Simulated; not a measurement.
# Li2Si after a short run at 600 K: unfolded bands

Aim: the bands of Li2Si after a short run at 600 K unfolded onto the small cell's zone, to see what atomic motion does to them.

Main program and level: unnamed code; DFT, LDA, plane-wave PAW, default files, scalar-relativistic.

**1. Set-up**

Symmetry: R-3m, No. 166, trigonal system. Conventional cell: a = 4.342 Å, b = 4.342 Å, c = 18.397 Å, α = 90.00°, β = 90.00°, γ = 120.00°. Nearest to Si lie 1 Si at 2.26 Å and 10 Li at 2.59 to 2.98 Å. Nearest to Li lie 4 Si at 2.64 to 2.79 Å and 4 Li at 2.83 to 2.88 Å. Nearest to Li lie 6 Si at 2.59 to 2.98 Å and 4 Li at 2.68 to 2.83 Å. How the cell was made: md; 600 K. Farther neighbours are not listed.

**2. Dynamics at 600 K**

A short run with the thermostat set to 600 K, starting from rest and too brief to equilibrate, gives one displaced snapshot.

Contents of input.yaml:

```yaml
crystal:
  lattice:
    - [0.0, -5.0136392861, -6.1324290037]
    - [-4.3419389872, -2.5068196431, 6.1324290037]
    - [-4.3419389872, 2.5068196431, -6.1324290037]
  atoms:
    - { symbol: Si, position: [0.56146664, 0.93853336, 0.56146664] }
    - { symbol: Si, position: [0.56146664, 0.43853336, 0.06146664] }
    - { symbol: Si, position: [0.06146664, 0.43853336, 0.56146664] }
    - { symbol: Si, position: [0.06146664, 0.93853336, 0.06146664] }
    - { symbol: Si, position: [0.43853336, 0.06146664, 0.43853336] }
    - { symbol: Si, position: [0.43853336, 0.56146664, 0.93853336] }
    - { symbol: Si, position: [0.93853336, 0.56146664, 0.43853336] }
    - { symbol: Si, position: [0.93853336, 0.06146664, 0.93853336] }
    - { symbol: Li, position: [0.29495245, 0.20504755, 0.29495245] }
    - { symbol: Li, position: [0.29495245, 0.70504755, 0.79495245] }
    - { symbol: Li, position: [0.79495245, 0.70504755, 0.29495245] }
    - { symbol: Li, position: [0.79495245, 0.20504755, 0.79495245] }
    - { symbol: Li, position: [0.70504755, 0.79495245, 0.70504755] }
    - { symbol: Li, position: [0.70504755, 0.29495245, 0.20504755] }
    - { symbol: Li, position: [0.20504755, 0.29495245, 0.70504755] }
    - { symbol: Li, position: [0.20504755, 0.79495245, 0.20504755] }
    - { symbol: Li, position: [0.85900134, 0.64099866, 0.85900134] }
    - { symbol: Li, position: [0.85900134, 0.14099866, 0.35900134] }
    - { symbol: Li, position: [0.35900134, 0.14099866, 0.85900134] }
    - { symbol: Li, position: [0.35900134, 0.64099866, 0.35900134] }
    - { symbol: Li, position: [0.14099866, 0.35900134, 0.14099866] }
    - { symbol: Li, position: [0.14099866, 0.85900134, 0.64099866] }
    - { symbol: Li, position: [0.64099866, 0.85900134, 0.14099866] }
    - { symbol: Li, position: [0.64099866, 0.35900134, 0.64099866] }
kpoints:
  mp_grid: { grid: [2, 2, 2] }
scf:
  occupations: { method: fermi_dirac, width: 0.05 }
  n_extra_bands: 25
hamiltonian:
  xc: lda
  pseudopotentials: { kind: paw }
output:
  forces: true
md:
  timestep: 1.0
  n_steps: 60
  ensemble: nvt_langevin
  temperature: 600
  seed: 17
```

Command:

```console
dft run input.yaml --threads 2 --pin off --max-ram 6144MiB --backend cpu --events-out ev --progress --plain --runs-dir out
```

Numbers of over 12 decimals in the logs are rounded to 6 here.

The program printed:

```text
Warning: md: disabling space-group detection — thermal motion breaks the input geometry's symmetry, so no spatial operation reduces the k-mesh or symmetrises the density; time reversal is kept, so that k and −k are solved as one point where they differ and the mesh holds both, and exact exchange and, on two spinor components, a DFT+U term hold to it where the run has them: on two components no moment then forms, and  [...]
scf.n_extra_bands = 25 over 40 filled bands (N_el = 80.0): the run solves 65 bands
Engine: dft, aarch64-unknown-linux-gnu
Pseudopotentials: kind: paw
Pseudopotential: Si, paw, valence charge 4, recommended cutoff 420 eV (normal), Si.paw
Pseudopotential: Li, paw, valence charge 3, recommended cutoff 420 eV (normal), Li.paw
Functional definition: SPW92
  exchange = slater_x
  correlation = pw_c
Crystal: 24 atoms, lattice volume = 400.489 Å³
Basis set: ecut = 420 eV, 7887 PW (Γ)
Bands: 65, of which v1, the nominal top of the filled ones, is band 40 counted from 1 (39 counted from 0)
Symmetry: 1 space group operations
k-points: 8
Non-local potential: Si, projectors of the file, l = 0: 2, l = 1: 2, l = 2: 2
Non-local potential: Li, projectors of the file, l = 0: 3, l = 1: 2, l = 2: 1
PAW form: soft (Blöchl's): semilocal exchange-correlation on the pseudo side does not see the compensation charge
PAW frozen core: Si, regenerated for the run's functional, and the local potential with it (the file was generated under x = pbe(κ = 0.804, μ = 0.219515), c = pbe(β = 0.066725))
PAW one-centre angular grid: Si, 110 points (default); XC on 64 Gauss nodes
PAW one-centre angular grid: Li, 110 points (default); XC on 64 Gauss nodes
Initial density: superposition of atomic densities (neutral atoms: chi_scale 0, normalization atom), corrected by the library's trained network
Initial wavefunctions: pseudopotential atomic-orbital guess
Functional: x = slater, c = lda
SCF iter   1: F=—  HF=-8101.468518 eV  |F-HF|=—  |Δ(HF+E_count)|=         —  Δρ=5.07e-3  dr2=5.11e-2  ethr=1.77e-3  ⟨swp⟩=7.0  Hψ=2550  notcnv=0  defer=62
preconditioner: auto → Resta (q_TF=auto, 2.086 Å⁻¹)  ε∞=4.2  [insulator: Δε(μ)=0.628 eV  Ē_g=7.191 eV  σ=0.050 eV  W_gap=0.74  n_scr=58 (ndim 8)  ℏωp=12.9 eV  f_vac=0.000  D(μ)=7.87/eV (n_scr^D=50)  ε∞_Penn≈4.2]
SCF iter   2: F=—  HF=-8101.396167 eV  |F-HF|=—  |Δ(HF+E_count)|=   7.24e-2  Δρ=2.34e-3  dr2=1.08e-2  ethr=6.39e-5  ⟨swp⟩=2.0  Hψ=991  notcnv=0  defer=116
SCF iter   3: F=—  HF=-8101.384066 eV  |F-HF|=—  |Δ(HF+E_count)|=   1.21e-2  Δρ=3.93e-4  dr2=7.95e-4  ethr=1.35e-5  ⟨swp⟩=2.0  Hψ=784  notcnv=0  defer=116
SCF iter   4: F=—  HF=-8101.384030 eV  |F-HF|=—  |Δ(HF+E_count)|=   3.57e-5  Δρ=9.87e-5  dr2=9.30e-5  ethr=9.94e-7  ⟨swp⟩=2.0  Hψ=544  notcnv=0  defer=116
SCF iter   5: F=—  HF=-8101.384009 eV  |F-HF|=—  |Δ(HF+E_count)|=   2.07e-5  Δρ=2.94e-5  dr2=9.35e-6  ethr=1.16e-7  ⟨swp⟩=2.0  Hψ=506  notcnv=0  defer=116
SCF iter   6: F=—  HF=-8101.384103 eV  |F-HF|=—  |Δ(HF+E_count)|=   9.43e-5  Δρ=1.40e-5  dr2=3.46e-6  ethr=1.17e-8  ⟨swp⟩=2.0  Hψ=550  notcnv=0  defer=116
SCF iter   7: F=—  HF=-8101.384103 eV  |F-HF|=—  |Δ(HF+E_count)|=   4.86e-7  Δρ=3.54e-6  dr2=5.64e-8  ethr=4.33e-9  ⟨swp⟩=2.0  Hψ=491  notcnv=0  defer=116
SCF iter   8: F=-8101.384103 eV  HF=-8101.384103 eV  |F-HF|=8.49e-9  |Δ(HF+E_count)|=   1.78e-8  Δρ=8.87e-7  dr2=1.13e-8  ethr=3.00e-11  ⟨swp⟩=4.0  Hψ=1358  notcnv=0
SCF 1 converged in 8 iterations: F = -8101.384103 eV  dr2 = 1.13e-8
  greatest PAW one-centre occupation: 1.000 electrons in one spin orbital (limit 2), on the Li atom at site 22 (counted from 0), in its partial waves of l = 0
NSCF: frozen V_eff on 8 k-points
md step     0: t =     0.00 fs  T =     0.0 K  F+E_penalty+E_count = -8101.38410293 eV  E_kin = 0.000000 eV  (8 SCF iters)
Initial density: handed on by an earlier stage of this run
Initial wavefunctions: those handed on with the density
iter 1 solved again at ethr=4.82e-8 eV; its pass at ethr=3.10e-3 eV (dr2=3.86e-5 eV) is discarded
SCF iter   1: F=—  HF=-8101.384198 eV  |F-HF|=—  |Δ(HF+E_count)|=         —  Δρ=5.12e-5  dr2=4.14e-5  ethr=4.82e-8  ⟨swp⟩=2.0  Hψ=1797  notcnv=0
preconditioner: auto → Resta (q_TF=auto, 2.086 Å⁻¹)  ε∞=4.3  [insulator: Δε(μ)=0.634 eV  Ē_g=7.093 eV  σ=0.050 eV  W_gap=0.74  n_scr=58 (ndim 8)  ℏωp=12.9 eV  f_vac=0.000  D(μ)=7.90/eV (n_scr^D=50)  ε∞_Penn≈4.3]
SCF iter   2: F=—  HF=-8101.384193 eV  |F-HF|=—  |Δ(HF+E_count)|=   5.84e-6  Δρ=2.13e-5  dr2=4.33e-6  ethr=4.82e-8  ⟨swp⟩=1.4  Hψ=531  notcnv=0
SCF iter   3: F=—  HF=-8101.384287 eV  |F-HF|=—  |Δ(HF+E_count)|=   9.48e-5  Δρ=8.13e-6  dr2=7.01e-7  ethr=5.42e-9  ⟨swp⟩=2.4  Hψ=626  notcnv=0
SCF iter   4: F=—  HF=-8101.384287 eV  |F-HF|=—  |Δ(HF+E_count)|=   1.80e-7  Δρ=2.41e-6  dr2=5.66e-8  ethr=8.77e-10  ⟨swp⟩=2.4  Hψ=638  notcnv=0
SCF iter   5: F=-8101.384287 eV  HF=-8101.384287 eV  |F-HF|=2.16e-9  |Δ(HF+E_count)|=   1.10e-8  Δρ=8.47e-7  dr2=5.16e-9  ethr=3.00e-11  ⟨swp⟩=4.0  Hψ=1276  notcnv=0
SCF 2 converged in 5 iterations: F = -8101.384287 eV  dr2 = 5.16e-9
  greatest PAW one-centre occupation: 1.000 electrons in one spin orbital (limit 2), on the Li atom at site 21 (counted from 0), in its partial waves of l = 0
md step     1: t =     1.00 fs  T =    14.1 K  F+E_penalty+E_count = -8101.38428719 eV  E_kin = 0.043745 eV  (5 SCF iters)
iter 1 solved again at ethr=2.19e-7 eV; its pass at ethr=3.10e-3 eV (dr2=1.76e-4 eV) is discarded
SCF iter   1: F=—  HF=-8101.384734 eV  |F-HF|=—  |Δ(HF+E_count)|=         —  Δρ=1.11e-4  dr2=1.87e-4  ethr=2.19e-7  ⟨swp⟩=2.0  Hψ=1970  notcnv=0
preconditioner: auto → Resta (q_TF=auto, 2.086 Å⁻¹)  ε∞=4.3  [insulator: Δε(μ)=0.632 eV  Ē_g=7.092 eV  σ=0.050 eV  W_gap=0.74  n_scr=58 (ndim 8)  ℏωp=12.9 eV  f_vac=0.000  D(μ)=7.89/eV (n_scr^D=50)  ε∞_Penn≈4.3]
SCF iter   2: F=—  HF=-8101.384701 eV  |F-HF|=—  |Δ(HF+E_count)|=   3.23e-5  Δρ=4.71e-5  dr2=1.96e-5  ethr=2.19e-7  ⟨swp⟩=1.4  Hψ=525  notcnv=0
SCF iter   3: F=—  HF=-8101.384790 eV  |F-HF|=—  |Δ(HF+E_count)|=   8.83e-5  Δρ=1.92e-5  dr2=3.79e-6  ethr=2.44e-8  ⟨swp⟩=2.0  Hψ=574  notcnv=0
SCF iter   4: F=—  HF=-8101.384789 eV  |F-HF|=—  |Δ(HF+E_count)|=   9.79e-7  Δρ=5.07e-6  dr2=2.19e-7  ethr=4.73e-9  ⟨swp⟩=2.2  Hψ=637  notcnv=0
SCF iter   5: F=-8101.384789 eV  HF=-8101.384789 eV  |F-HF|=8.04e-9  |Δ(HF+E_count)|=   4.25e-8  Δρ=1.76e-6  dr2=2.13e-8  ethr=3.00e-11  ⟨swp⟩=4.0  Hψ=1413  notcnv=0
SCF 3 converged in 5 iterations: F = -8101.384789 eV  dr2 = 2.13e-8
md step     2: t =     2.00 fs  T =    27.7 K  F+E_penalty+E_count = -8101.38478857 eV  E_kin = 0.086009 eV  (5 SCF iters)
[... from here on, the SCF cycles and remarks between the steps are left out ...]
[...]
md step    27: t =    27.00 fs  T =   156.4 K  F+E_penalty+E_count = -8100.95921143 eV  E_kin = 0.485086 eV  (5 SCF iters)
md step    28: t =    28.00 fs  T =   156.4 K  F+E_penalty+E_count = -8100.93004777 eV  E_kin = 0.485280 eV  (5 SCF iters)
md step    29: t =    29.00 fs  T =   150.3 K  F+E_penalty+E_count = -8100.90470776 eV  E_kin = 0.466175 eV  (5 SCF iters)
md step    30: t =    30.00 fs  T =   154.6 K  F+E_penalty+E_count = -8100.88411369 eV  E_kin = 0.479543 eV  (6 SCF iters)
md step    31: t =    31.00 fs  T =   166.6 K  F+E_penalty+E_count = -8100.86649501 eV  E_kin = 0.516819 eV  (5 SCF iters)
md step    32: t =    32.00 fs  T =   168.0 K  F+E_penalty+E_count = -8100.85243917 eV  E_kin = 0.521083 eV  (5 SCF iters)
md step    33: t =    33.00 fs  T =   184.7 K  F+E_penalty+E_count = -8100.84325610 eV  E_kin = 0.572989 eV  (5 SCF iters)
md step    34: t =    34.00 fs  T =   202.5 K  F+E_penalty+E_count = -8100.83569297 eV  E_kin = 0.628165 eV  (4 SCF iters)
md step    35: t =    35.00 fs  T =   204.9 K  F+E_penalty+E_count = -8100.82840452 eV  E_kin = 0.635706 eV  (5 SCF iters)
md step    36: t =    36.00 fs  T =   212.5 K  F+E_penalty+E_count = -8100.82066679 eV  E_kin = 0.659194 eV  (5 SCF iters)
md step    37: t =    37.00 fs  T =   213.5 K  F+E_penalty+E_count = -8100.81161786 eV  E_kin = 0.662466 eV  (5 SCF iters)
md step    38: t =    38.00 fs  T =   207.1 K  F+E_penalty+E_count = -8100.80222638 eV  E_kin = 0.642618 eV  (4 SCF iters)
md step    39: t =    39.00 fs  T =   203.8 K  F+E_penalty+E_count = -8100.79303556 eV  E_kin = 0.632257 eV  (5 SCF iters)
[...]
md step    49: t =    49.00 fs  T =   270.0 K  F+E_penalty+E_count = -8100.71145257 eV  E_kin = 0.837751 eV  (5 SCF iters)
md step    50: t =    50.00 fs  T =   279.6 K  F+E_penalty+E_count = -8100.69928284 eV  E_kin = 0.867335 eV  (7 SCF iters)
md step    51: t =    51.00 fs  T =   287.0 K  F+E_penalty+E_count = -8100.68746639 eV  E_kin = 0.890396 eV  (5 SCF iters)
md step    52: t =    52.00 fs  T =   302.6 K  F+E_penalty+E_count = -8100.67321836 eV  E_kin = 0.938585 eV  (5 SCF iters)
md step    53: t =    53.00 fs  T =   301.6 K  F+E_penalty+E_count = -8100.65623206 eV  E_kin = 0.935690 eV  (5 SCF iters)
md step    54: t =    54.00 fs  T =   303.8 K  F+E_penalty+E_count = -8100.63945319 eV  E_kin = 0.942565 eV  (5 SCF iters)
md step    55: t =    55.00 fs  T =   313.0 K  F+E_penalty+E_count = -8100.62315652 eV  E_kin = 0.971044 eV  (5 SCF iters)
md step    56: t =    56.00 fs  T =   303.7 K  F+E_penalty+E_count = -8100.60857902 eV  E_kin = 0.942242 eV  (5 SCF iters)
md step    57: t =    57.00 fs  T =   290.3 K  F+E_penalty+E_count = -8100.59632351 eV  E_kin = 0.900436 eV  (5 SCF iters)
md step    58: t =    58.00 fs  T =   288.3 K  F+E_penalty+E_count = -8100.58504309 eV  E_kin = 0.894351 eV  (5 SCF iters)
md step    59: t =    59.00 fs  T =   265.0 K  F+E_penalty+E_count = -8100.57213486 eV  E_kin = 0.822137 eV  (4 SCF iters)
iter 1 solved again at ethr=4.08e-6 eV; its pass at ethr=3.10e-3 eV (dr2=3.26e-3 eV) is discarded
SCF iter   1: F=—  HF=-8100.558013 eV  |F-HF|=—  |Δ(HF+E_count)|=         —  Δρ=4.46e-4  dr2=3.33e-3  ethr=4.08e-6  ⟨swp⟩=2.5  Hψ=2182  notcnv=0
preconditioner: auto → Resta (q_TF=auto, 2.086 Å⁻¹)  ε∞=4.3  [insulator: Δε(μ)=0.471 eV  Ē_g=7.083 eV  σ=0.050 eV  W_gap=0.55  n_scr=58 (ndim 8)  ℏωp=12.9 eV  f_vac=0.000  D(μ)=6.80/eV (n_scr^D=32)  ε∞_Penn≈4.3]
SCF iter   2: F=—  HF=-8100.557353 eV  |F-HF|=—  |Δ(HF+E_count)|=   6.60e-4  Δρ=1.87e-4  dr2=3.21e-4  ethr=4.08e-6  ⟨swp⟩=1.2  Hψ=522  notcnv=0
SCF iter   3: F=—  HF=-8100.557272 eV  |F-HF|=—  |Δ(HF+E_count)|=   8.17e-5  Δρ=7.87e-5  dr2=5.68e-5  ethr=4.01e-7  ⟨swp⟩=2.4  Hψ=671  notcnv=0
SCF iter   4: F=—  HF=-8100.557257 eV  |F-HF|=—  |Δ(HF+E_count)|=   1.44e-5  Δρ=2.11e-5  dr2=4.52e-6  ethr=7.10e-8  ⟨swp⟩=2.4  Hψ=651  notcnv=0
SCF iter   5: F=—  HF=-8100.557350 eV  |F-HF|=—  |Δ(HF+E_count)|=   9.29e-5  Δρ=7.85e-6  dr2=5.90e-7  ethr=5.66e-9  ⟨swp⟩=2.2  Hψ=631  notcnv=0
SCF iter   6: F=—  HF=-8100.557350 eV  |F-HF|=—  |Δ(HF+E_count)|=   8.18e-8  Δρ=2.48e-6  dr2=6.32e-8  ethr=7.37e-10  ⟨swp⟩=2.1  Hψ=625  notcnv=0
SCF iter   7: F=-8100.557350 eV  HF=-8100.557350 eV  |F-HF|=2.41e-9  |Δ(HF+E_count)|=   5.82e-9  Δρ=8.44e-7  dr2=5.66e-9  ethr=3.00e-11  ⟨swp⟩=4.0  Hψ=1293  notcnv=0
SCF 61 converged in 7 iterations: F = -8100.557350 eV  dr2 = 5.66e-9
md step    60: t =    60.00 fs  T =   261.3 K  F+E_penalty+E_count = -8100.55735008 eV  E_kin = 0.810561 eV  (7 SCF iters)
NSCF: frozen V_eff on 8 k-points
the band table was solved once a step of the walk had ended and its energy, with any forces and stress, was formed, with the checks that follow a solve (2381 applications of the Hamiltonian). They found nothing against the state; the energy, forces and stress were not computed again (output.eigenvalues in the input reference)
SCF converged after 7 iterations
Free energy (F): -8100.557350 eV
Harris-Foulkes:  -8100.557350 eV  (|F-HF|=2.41e-9)
Internal energy: -8100.504023 eV  (E = F + TS)
E sigma→0 (E₀):  -8100.530686 eV
Entropy (-TS):   -0.053328 eV (-2.222 meV/atom)
Fermi energy:    3.508912 eV
--- Per-component energies (eV) ---
  E_band       = -1350.770792
  E_kinetic    = 668.391389
  E_local      = -2312.063720  (includes V_loc(G=0)·N_el)
  E_nonlocal   = -310.874487
  E_hartree    = 701.102087
  E_xc         = -604.612627
  E_vxc        = -593.416631  (∫ρ·V_xc dr)
  E_paw        = -4184.034698  (= ΣΔE_a)
  E_vpaw       = -205.011858  (= ΣTr[D̂ρ^β])
  E_aug_tail   = 0.000267  (compensation charges beyond the density's cutoff)
  E_ewald      = -2059.086880
  E_core_change = 0.674646  (= ΣΔE_core)
  E_smearing   = -0.053328  (= −TS)
  E_closure    = 0.000000  (closes the sum)
  Σ components = -8100.557350   (vs F -8100.557350, Δ=0.00e0)
--- Forces (eV/Å), atoms counted from 1 ---
  atom   1  Si    -0.07634631     0.03320551    -0.00670518
  atom   2  Si    -0.04189967    -0.18625393     0.45252665
  atom   3  Si    -0.25671799    -0.05643918    -0.58612622
  atom   4  Si     0.11555873     0.38097921     0.19077251
  atom   5  Si    -0.23740472    -0.14789260    -0.06859729
  atom   6  Si     0.12405646     0.11669453    -0.34028657
  atom   7  Si    -0.12430376     0.00333005     0.71589887
  atom   8  Si     0.27744806    -0.35557028    -0.00994975
  atom   9  Li    -0.05217402    -0.16354254    -0.08392896
  atom  10  Li    -0.02198155    -0.02182852     0.38573819
  atom  11  Li    -0.29220748    -0.04828380    -0.03450947
  atom  12  Li     0.29251325    -0.15329268     0.62517343
  atom  13  Li     0.25626413    -0.01104881    -0.20178610
  atom  14  Li    -0.41833133     0.32056964    -0.24414710
  atom  15  Li     0.39001804    -0.09352150     0.35356817
  atom  16  Li     0.13303524    -0.09515663    -0.18214746
  atom  17  Li    -0.45799182     0.15958408    -0.02257457
  atom  18  Li     0.05458984     0.15828671    -0.31812128
  atom  19  Li     0.40871649     0.28997371    -0.28532327
  atom  20  Li    -0.21443469     0.22026409    -0.35586691
  atom  21  Li     0.27017740    -0.01887070     0.07737416
  atom  22  Li    -0.10170301     0.17958713     0.06703117
  atom  23  Li    -0.16113546    -0.41137429    -0.22621044
  atom  24  Li     0.13425026    -0.09940077     0.09819685
  max |Σ_I F_I| component: 3.91e-6 eV/Å
--- Band table (eV; the first three rows and the last of 8) ---
  k-point 0: bands = [... 36 lower, 2.3408, 2.6678, 2.7789, 4.7146, 4.7983, 4.8805, 5.0036, 5.0944, ... 21 higher]
  k-point 1: bands = [... 36 lower, 2.0782, 2.2661, 2.9378, 2.9588, 3.5206, 3.7576, 4.7482, 5.0523, ... 21 higher]
  k-point 2: bands = [... 36 lower, 2.0942, 2.1823, 2.7993, 3.0475, 3.7205, 3.7248, 4.7843, 4.9200, ... 21 higher]
  k-point 7: bands = [... 36 lower, 2.2516, 2.5326, 2.6407, 3.7652, 3.7950, 3.8482, 4.3760, 4.6879, ... 21 higher]
--- MD trajectory: 60 steps, t = 0.0 → 60.0 fs ---
  final state: T = 261.3 K   F+E_penalty+E_count = -8100.55735008 eV   E_kin = 0.810561 eV
```

Elapsed: 3.4 min, on 2 threads of Arm Neoverse V1, shared host; peak memory 0.83 GiB.

Rows from the run:

```csv
time (fs),T (K),potential (meV/atom)
0.0,0,0.0
4.0,59,0.0
8.0,102,0.2
12.0,164,1.3
16.0,196,4.1
20.0,165,8.7
24.0,148,13.8
28.0,156,18.9
32.0,168,22.2
36.0,212,23.5
40.0,190,25.0
44.0,194,26.4
48.0,241,27.6
52.0,303,29.6
56.0,304,32.3
60.0,261,34.4
```

Mean square displacement at the end: Si 0.010 Å², Li 0.079 Å².

Positions (Å) and forces (eV/Å) at 60.0 fs:

```xyz
24
Lattice="0.000 -5.014 -6.132 -4.342 -2.507 6.132 -4.342 2.507 -6.132" Properties=species:S:1:pos:R:3:forces:R:3 pbc="T T T"
Si   -6.485   -3.791   -1.042   -0.076    0.033   -0.007
Si   -2.189   -3.725   -1.126   -0.042   -0.186    0.453
Si   -4.261   -0.033   -1.092   -0.257   -0.056   -0.586
Si   -4.405   -2.695    4.996    0.116    0.381    0.191
Si   -2.153   -1.212   -4.917   -0.237   -0.148   -0.069
Si   -6.537   -1.304   -4.955    0.124    0.117   -0.340
Si   -4.403   -5.000   -5.022   -0.124    0.003    0.716
Si   -4.438   -2.471  -11.157    0.277   -0.356   -0.010
Li   -2.261   -1.130   -2.307   -0.052   -0.164   -0.084
Li   -6.643   -1.328   -2.487   -0.022   -0.022    0.386
Li   -4.103   -4.840   -2.384   -0.292   -0.048   -0.035
Li   -4.613   -2.664   -8.648    0.293   -0.153    0.625
Li   -6.733   -3.894   -3.633    0.256   -0.011   -0.202
Li   -1.743   -3.591   -3.591   -0.418    0.321   -0.244
Li   -4.647    0.059   -3.831    0.390   -0.094    0.354
Li   -4.578   -2.289    2.522    0.133   -0.095   -0.182
Li   -6.408   -3.847   -6.516   -0.458    0.160   -0.023
Li   -2.151   -3.803   -6.230    0.055    0.158   -0.318
Li   -4.499   -0.142   -6.343    0.409    0.290   -0.285
Li   -4.290   -2.588   -0.105   -0.214    0.220   -0.356
Li   -2.293   -1.276    0.424    0.270   -0.019    0.077
Li   -6.575   -1.339    0.307   -0.102    0.180    0.067
Li   -4.289   -4.915    0.588   -0.161   -0.411   -0.226
Li   -4.372   -2.499   -5.730    0.134   -0.099    0.098
```

From the last frames. The pair distribution g(r) by r; read off at these points:

```csv
r (Å),Li–Li,Li–Si,Si–Si
0.03,0,0,0
0.27,0,0,0
0.52,0,0,0
0.70,0,0,0
0.94,0,0,0
1.19,0,0,0
1.43,0,0,0
1.61,0,0,0
1.86,0,0,0
2.10,0,0,0
2.35,0.279,0,0.743
2.53,0.880,3.36,0
2.65,3.78,5.68,0
2.77,1.26,6.05,0
2.83,2.23,3.06,0
2.95,1.93,3.16,0
3.02,1.07,2.42,0
3.20,2.05,0.200,0
3.26,1.20,0.577,0
3.44,1.42,0,0
3.69,0.0376,0,0
3.93,0.397,0,0
4.17,1.53,0.293,0.470
4.23,2.48,0.314,3.19
4.36,1.32,0.916,5.06
4.60,1.26,0.266,1.93
4.84,1.07,1.48,3.05
```

This step gave:

```yaml
free_energy: -8100.5574 eV
energy_at_zero_smearing: -8100.5307 eV
smearing_term_ts: 0.05333 eV
fermi_energy: 3.509 eV
symmetry_operations: 1
```

(Part 1 of 3 ends here.)

[Logs are printed without paths, hosts, clocks, repeated set-up lines and the standing remarks that a program may print on its own settings, such as how far it seeks lower states.]

[Hosts, paths, dates, database ids (printed as entryN), source tags and the programs' standing remarks are cut or masked in the printed files.]

[Maps of the electrostatic potential energy from the program leave out the sawtooth potential of an applied field or a dipole correction, so their vacuum need not be flat; work functions include it.]
